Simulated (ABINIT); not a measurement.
**GaN (P6_3mc): G0W0 in ABINIT against the screening cutoff in the self-energy**

How does the gap of GaN (P6_3mc) converge in the screening cutoff in the self-energy?

Main program and level: ABINIT 10.8.3; PBE and many-body steps on it, plane waves.

The database entry behind the starting cell differs from later determinations by our own check (about 0.3 % short, ideal inner coordinate), so it need not match the best structure at ambient conditions.

### 1. The structure

The structure is hexagonal, space group P6_3mc (No. 186). Conventional cell: a = 3.180 Å, b = 3.180 Å, c = 5.166 Å, α = 90.00°, β = 90.00°, γ = 120.00°. Ga has 4 N at 1.94 to 1.95 Å nearest. N has 4 Ga at 1.94 to 1.95 Å nearest. Farther neighbours and most contacts between anions are not listed.

Coordinates:

```cif
data_structure
_symmetry_space_group_name_H-M 'P6_3mc'
_symmetry_Int_Tables_number 186
_cell_length_a 3.1800
_cell_length_b 3.1800
_cell_length_c 5.1660
_cell_angle_alpha 90.000
_cell_angle_beta 90.000
_cell_angle_gamma 120.000
_cell_volume 45.24
loop_
_atom_site_label
_atom_site_type_symbol
_atom_site_symmetry_multiplicity
_atom_site_Wyckoff_symbol
_atom_site_fract_x
_atom_site_fract_y
_atom_site_fract_z
_atom_site_occupancy
Ga1 Ga 2 b 0.33333 0.66667 0.00000 1
N1 N 2 b 0.33333 0.66667 0.37500 1
```

The cell and positions come from the Crystallography Open Database and are kept as given unless a step says otherwise.

### 2. Screening, 3×3×2 mesh, 153 bands, screening to 217.7 eV

This step: ABINIT 10.8.3; RPA screening on PBE, plane waves, norm-conserving pseudopotentials.

The RPA dielectric matrix is built and inverted for each q.

File run.abi:

```
acell 3*1.0 Angstrom
rprim 
  3.179999999980 0.000000000005 0.000000000000
  -1.589999999994 2.753960784015 0.000000000000
  0.000000000000 0.000000000000 5.166000000000
ntypat 2
znucl 31 7
natom 4
typat 1 1 2 2
xred 
  0.333333333333 0.666666666667 0.000000000000
  0.666666666667 0.333333333333 0.500000000000
  0.333333333333 0.666666666667 0.375000000000
  0.666666666667 0.333333333333 0.875000000000
pp_dirpath "pseudos"
pseudos "Ga.upf, N.upf"
ecut 36
ngkpt 3 3 2
nshiftk 1
shiftk 0 0 0
kptopt 1
chksymbreak 0
istwfk *1
occopt 1
irdwfk 1
optdriver 3
nband 153
ecuteps 8
inclvkb 2
awtr 1
symchi 1
indata_prefix "in"
outdata_prefix "out"
tmpdata_prefix "tmp"
```

The run is started by

```bash
$ OMP_NUM_THREADS=1 mpirun -n 8 abinit run.abi > log
```

Log:

```text
.Version 10.8.3 of ABINIT. v10.8.2 released Aug 2026.

 Symmetries : space group P6_3 m c (#186); Bravais hP (primitive hexag.)
[... echo of the input left out ...]
== DATASET  1 ==================================================================
-   mpi_nproc: 8, omp_nthreads: 1 (-1 if OMP is not activated)

--- !DatasetInfo
iteration_state: {dtset: 1, }
dimensions: {natom: 4, nkpt: 6, mband: 153, nsppol: 1, nspinor: 1, nspden: 1, mpw: 3162, }
cutoff_energies: {ecut:  36.0, pawecutdg:  -1.0, }
electrons: {nelect:   3.60000000E+01, charge:   0.00000000E+00, occopt:   1.00000000E+00, tsmear:   1.00000000E-02, }

 SCREENING: Calculation of the susceptibility and dielectric matrices

 Based on a program developped by R.W. Godby, V. Olevano, G. Onida, and L. Reining.
 Incorporated in ABINIT by V. Olevano, G.-M. Rignanese, and M. Torrent.
.Using double precision arithmetic ; gwpc =  8

[... cell and pseudopotentials left out ...]
--------------------------------------------------------------------------------

 ==== K-mesh for the wavefunctions ====
 Number of points in the irreducible wedge :     6
[... list of points left out ...]
 Together with 12 symmetry operations and time-reversal symmetry
 yields    18 points in the full Brillouin Zone.

 ==== Q-mesh for the screening function ====
 Number of points in the irreducible wedge :     6
[... list of points left out ...]
 Together with 12 symmetry operations and time-reversal symmetry
 yields    18 points in the full Brillouin Zone.

 setmesh: FFT mesh size selected  =    24x   24x   40
          total number of points  =        23040

 vcoul_init : cutoff-mode = AUXILIARY_FUNCTION
 q-points for optical limit:   1
     1)      0.000010    0.000020    0.000030

- screening: taking advantage of time-reversal symmetry
- Maximum band index for partially occupied states nbvw = 18
- Remaining bands to be divided among processors   nbcw = 135
- Number of bands treated by each node ~16

 Number of electrons calculated from density =   36.0000; Expected =   36.0000
 average of density, n =  0.117914
 r_s =    1.2651
 omega_plasma =   33.1237 [eV]

 calculating chi0 at frequencies [eV] :
  1    0.000000E+00    0.000000E+00
  2    0.000000E+00    3.312371E+01

--------------------------------------------------------------------------------
  q-point number  1        q = ( 0.000000, 0.000000, 0.000000) [r.l.u.]
--------------------------------------------------------------------------------
[... chi0 elements left out ...]
 For q-point:  0.000010 0.000020 0.000030
  dielectric constant =   9.2608
  dielectric constant without local fields =  10.0121

  Average fulfillment of the sum rule on Im[epsilon] for q-point    1 :     73.73  [%]
[... wings left out ...]
  q-point number  2        q = ( 0.333333, 0.000000, 0.000000) [r.l.u.]
--------------------------------------------------------------------------------
[... chi0 elements left out ...]
  Average fulfillment of the sum rule on Im[epsilon] for q-point    2 :     80.93  [%]

 [... 4 further q-points ...]
```

Wall time 24 s (8 MPI ranks of Intel Xeon Platinum 8488C (Sapphire Rapids), shared host); peak memory 1.4 GiB.

Numbers from this step:

| Property | Result |
| --- | --- |
| ε∞ with local fields, on this mesh, along the program's q direction | 9.261 |
| the same without local fields | 10.01 |
| plasma frequency | 33.12 eV |
| plane waves in the screening matrix | 313 |

Local fields lower ε∞ by 8 %. On a Γ-centred mesh this coarse the value itself is usually too large, while a short band sum pulls it down.

### 3. 0.8 Ha

This step: G0W0 on PBE, plane waves, norm-conserving pseudopotentials.

Changes to run.abi since step 2:

```diff
@@ -25,8 +25,15 @@
 irdwfk 1
-optdriver 3
+optdriver 4
 nband 153
-ecuteps 8
-inclvkb 2
-awtr 1
-symchi 1
+gwcalctyp 0
+ecutsigx 36
+symsigma 1
+nkptgw 1
+kptgw 
+  0.0000000000 0.0000000000 0.0000000000
+bdgw 
+  17 20
+ecuteps 0.8
+irdscr 1
+ppmodel 1
 indata_prefix "in"
```

Log:

```text
.Version 10.8.3 of ABINIT. v10.8.2 released Aug 2026.

 Symmetries : space group P6_3 m c (#186); Bravais hP (primitive hexag.)
[... echo of the input left out ...]
== DATASET  1 ==================================================================
-   mpi_nproc: 8, omp_nthreads: 1 (-1 if OMP is not activated)

--- !DatasetInfo
iteration_state: {dtset: 1, }
dimensions: {natom: 4, nkpt: 6, mband: 153, nsppol: 1, nspinor: 1, nspden: 1, mpw: 3162, }
cutoff_energies: {ecut:  36.0, pawecutdg:  -1.0, }
electrons: {nelect:   3.60000000E+01, charge:   0.00000000E+00, occopt:   1.00000000E+00, tsmear:   1.00000000E-02, }

 SIGMA: Calculation of the GW corrections

 Based on a program developped by R.W. Godby, V. Olevano, G. Onida, and L. Reining.
 Incorporated in ABINIT by V. Olevano, G.-M. Rignanese, and M. Torrent.
.Using double precision arithmetic ; gwpc =  8

[... cell and pseudopotentials left out ...]
--------------------------------------------------------------------------------

 ==== K-mesh for the wavefunctions ====
 Number of points in the irreducible wedge :     6
[... list of points left out ...]
 Together with 12 symmetry operations and time-reversal symmetry
 yields    18 points in the full Brillouin Zone.

 ==== Q-mesh for screening function ====
 Number of points in the irreducible wedge :     6
[... list of points left out ...]
 Together with 12 symmetry operations and time-reversal symmetry
 yields    18 points in the full Brillouin Zone.

 vcoul_init : cutoff-mode = AUXILIARY_FUNCTION
 q-points for optical limit:   1
     1)      0.000010    0.000020    0.000030
 setmesh: FFT mesh size selected  =    30x   30x   54
          total number of points  =        48600

 Number of electrons calculated from density =   36.0000; Expected =   36.0000
 average of density, n =  0.117914
 r_s =    1.2651
 omega_plasma =   33.1237 [eV]

 === KS Band Gaps ===
  >>>> For spin  1
   Minimum direct gap =   2.0056 [eV], located at k-point      :   0.0000  0.0000  0.0000
   Fundamental gap    =   2.0056 [eV], Top of valence bands at :   0.0000  0.0000  0.0000
                                       Bottom of conduction at :   0.0000  0.0000  0.0000
 SIGMA fundamental parameters:
 PLASMON POLE MODEL  1
 number of plane-waves for SigmaX                 3153
 number of plane-waves for SigmaC and W              9
 number of plane-waves for wavefunctions          3153
 number of bands                                   153
 number of independent spin polarizations            1
 number of spinorial components                      1
 number of k-points in IBZ                           6
 number of q-points in IBZ                           6
 number of symmetry operations                      12
 number of k-points in BZ                           18
 number of q-points in BZ                           18
 number of frequencies for dSigma/dE                 9
 frequency step for dSigma/dE [eV]                0.25
 number of omega for Sigma on real axis              0
 max omega for Sigma on real axis  [eV]           0.00
 zcut for avoiding poles [eV]                     0.10

 EPSILON^-1 parameters (SCR file):
 dimension of the eps^-1 matrix on file            313
 dimension of the eps^-1 matrix used                 9
 number of plane-waves for wavefunctions          3153
 number of bands                                   153
 number of q-points in IBZ                           6
 number of frequencies                               2
 number of real frequencies                          1
 number of imag frequencies                          1

 matrix elements of self-energy operator (all in [eV])

 Perturbative Calculation

--- !SelfEnergy_ee
iteration_state: {dtset: 1, }
kpoint     : [   0.000,    0.000,    0.000, ]
spin       : 1
KS_gap     :    2.006
QP_gap     :    2.580
Delta_QP_KS:    0.574
data: !SigmaeeData |
     Band     E0 <VxcDFT>   SigX SigC(E0)      Z dSigC/dE  Sig(E)    E-E0       E
       17   5.475 -18.443 -21.421   3.231   0.855  -0.169 -18.227   0.216   5.691
       18   5.475 -18.443 -21.421   3.231   0.855  -0.169 -18.227   0.216   5.691
       19   7.481 -13.937  -9.460  -3.557   0.860  -0.163 -13.147   0.790   8.271
       20   9.813 -13.383  -8.295  -3.758   0.861  -0.162 -12.239   1.144  10.957

== END DATASET(S) ==============================================================
================================================================================

 -outvars: echo values of variables after computation  --------
           etotal      0.0000000000E+00
            nband         153
             nkpt           6
          spgroup         186
 [... the other variables as echoed above ...]

 Calculation completed.
```

The job ended after 4 s (8 MPI ranks; peak memory 0.43 GiB).

Numbers from this step:

```
G0W0 gap on the points computed              : 2.580 eV
starting gap on the mesh                     : 2.006 eV
k of the valence top                         : 0, 0, 0
k of the conduction bottom                   : 0, 0, 0
Z at the valence top                         : 0.855
Z at the conduction bottom                   : 0.86
least direct G0W0 gap on the computed points : 2.580 eV
```

### 4. 1.6 Ha

Changes to run.abi since step 3:

```diff
@@ -35,3 +35,3 @@
   17 20
-ecuteps 0.8
+ecuteps 1.6
 irdscr 1
```

Log:

```text
.Version 10.8.3 of ABINIT. v10.8.2 released Aug 2026.

 Symmetries : space group P6_3 m c (#186); Bravais hP (primitive hexag.)
[... echo of the input left out ...]
== DATASET  1 ==================================================================
-   mpi_nproc: 8, omp_nthreads: 1 (-1 if OMP is not activated)

--- !DatasetInfo
iteration_state: {dtset: 1, }
dimensions: {natom: 4, nkpt: 6, mband: 153, nsppol: 1, nspinor: 1, nspden: 1, mpw: 3162, }
cutoff_energies: {ecut:  36.0, pawecutdg:  -1.0, }
electrons: {nelect:   3.60000000E+01, charge:   0.00000000E+00, occopt:   1.00000000E+00, tsmear:   1.00000000E-02, }

 SIGMA: Calculation of the GW corrections

 Based on a program developped by R.W. Godby, V. Olevano, G. Onida, and L. Reining.
 Incorporated in ABINIT by V. Olevano, G.-M. Rignanese, and M. Torrent.
.Using double precision arithmetic ; gwpc =  8

[... cell and pseudopotentials left out ...]
--------------------------------------------------------------------------------

 ==== K-mesh for the wavefunctions ====
 Number of points in the irreducible wedge :     6
[... list of points left out ...]
 Together with 12 symmetry operations and time-reversal symmetry
 yields    18 points in the full Brillouin Zone.

 ==== Q-mesh for screening function ====
 Number of points in the irreducible wedge :     6
[... list of points left out ...]
 Together with 12 symmetry operations and time-reversal symmetry
 yields    18 points in the full Brillouin Zone.

 vcoul_init : cutoff-mode = AUXILIARY_FUNCTION
 q-points for optical limit:   1
     1)      0.000010    0.000020    0.000030
 setmesh: FFT mesh size selected  =    30x   30x   54
          total number of points  =        48600

 Number of electrons calculated from density =   36.0000; Expected =   36.0000
[...]
number of k-points in IBZ                           6
 number of q-points in IBZ                           6
 number of symmetry operations                      12
 number of k-points in BZ                           18
 number of q-points in BZ                           18
 number of frequencies for dSigma/dE                 9
 frequency step for dSigma/dE [eV]                0.25
 number of omega for Sigma on real axis              0
 max omega for Sigma on real axis  [eV]           0.00
 zcut for avoiding poles [eV]                     0.10

 EPSILON^-1 parameters (SCR file):
 dimension of the eps^-1 matrix on file            313
 dimension of the eps^-1 matrix used                35
 number of plane-waves for wavefunctions          3153
 number of bands                                   153
 number of q-points in IBZ                           6
 number of frequencies                               2
 number of real frequencies                          1
 number of imag frequencies                          1

 matrix elements of self-energy operator (all in [eV])

 Perturbative Calculation

--- !SelfEnergy_ee
iteration_state: {dtset: 1, }
kpoint     : [   0.000,    0.000,    0.000, ]
spin       : 1
KS_gap     :    2.006
QP_gap     :    1.935
Delta_QP_KS:   -0.071
data: !SigmaeeData |
     Band     E0 <VxcDFT>   SigX SigC(E0)      Z dSigC/dE  Sig(E)    E-E0       E
       17   5.475 -18.443 -21.421   3.493   0.817  -0.223 -18.022   0.421   5.896
       18   5.475 -18.443 -21.421   3.493   0.817  -0.223 -18.022   0.421   5.896
       19   7.481 -13.937  -9.460  -4.058   0.836  -0.196 -13.587   0.350   7.831
       20   9.813 -13.383  -8.295  -4.444   0.840  -0.191 -12.842   0.541  10.353

== END DATASET(S) ==============================================================
================================================================================

 -outvars: echo values of variables after computation  --------
           etotal      0.0000000000E+00
            nband         153
             nkpt           6
          spgroup         186
 [... the other variables as echoed above ...]

 Calculation completed.
```

Wall time 3.4 s (8 MPI ranks); peak memory 0.78 GiB; 23 s of CPU time.

This step gave:

```yaml
g0w0_gap_on_the_points_computed: 1.935 eV
starting_gap_on_the_mesh: 2.006 eV
k_of_the_valence_top: 0, 0, 0
k_of_the_conduction_bottom: 0, 0, 0
z_at_the_valence_top: 0.817
z_at_the_conduction_bottom: 0.836
least_direct_g0w0_gap_on_the_computed_points: 1.935 eV
```

### 5. 2.8 Ha

The self-energy is evaluated for the states that the input lists, and the levels follow from it, in one-shot runs by the linearised quasiparticle equation.

Changes to run.abi since step 4:

```diff
@@ -35,3 +35,3 @@
   17 20
-ecuteps 1.6
+ecuteps 2.8
 irdscr 1
```

Log:

```text
.Version 10.8.3 of ABINIT. v10.8.2 released Aug 2026.

 Symmetries : space group P6_3 m c (#186); Bravais hP (primitive hexag.)
[... echo of the input left out ...]
== DATASET  1 ==================================================================
-   mpi_nproc: 8, omp_nthreads: 1 (-1 if OMP is not activated)

--- !DatasetInfo
iteration_state: {dtset: 1, }
dimensions: {natom: 4, nkpt: 6, mband: 153, nsppol: 1, nspinor: 1, nspden: 1, mpw: 3162, }
cutoff_energies: {ecut:  36.0, pawecutdg:  -1.0, }
[...]
18   5.475 -18.443 -21.421   3.407   0.807  -0.239 -18.097   0.346   5.821
       19   7.481 -13.937  -9.460  -4.034   0.829  -0.207 -13.570   0.367   7.848
       20   9.813 -13.383  -8.295  -4.539   0.834  -0.198 -12.925   0.458  10.271

== END DATASET(S) ==============================================================
================================================================================

 -outvars: echo values of variables after computation  --------
           etotal      0.0000000000E+00
            nband         153
             nkpt           6
          spgroup         186
 [... the other variables as echoed above ...]

 Calculation completed.
```

It took 3.2 s on 8 MPI ranks; peak memory 0.8 GiB.

This step gave:

```
G0W0 gap on the points computed              : 2.027 eV
starting gap on the mesh                     : 2.006 eV
k of the valence top                         : 0, 0, 0
k of the conduction bottom                   : 0, 0, 0
least direct G0W0 gap on the computed points : 2.027 eV
```

The gap on the mesh goes from 2.01 eV to 2.03 eV, a correction of +0.02 eV.

(Continued in part 2 of 2.)

[Paths, hosts, dates, memory and timing lines, banners, echoed tables and standing remarks are left out of the program output.]

[Logs are printed without paths, hosts, clocks, repeated set-up lines and the standing remarks that a program may print on its own settings, such as how far it seeks lower states.]

[Runs of the session that timed out or met a known fault of the program may be left out.]

[Hosts, paths, dates, database ids (printed as entryN), source tags and the programs' standing remarks are cut or masked in the printed files.]

[G0W0 gaps are taken among the corrected bands and points alone; a level outside them can change the order at an edge.]

[Where the unnamed code stands beside ABINIT at settings called matched, ABINIT's density can come from a denser mesh and the files from another edition; pairs whose starting gaps differed by over 0.03 eV were left out, so agreement reads better than it is.]
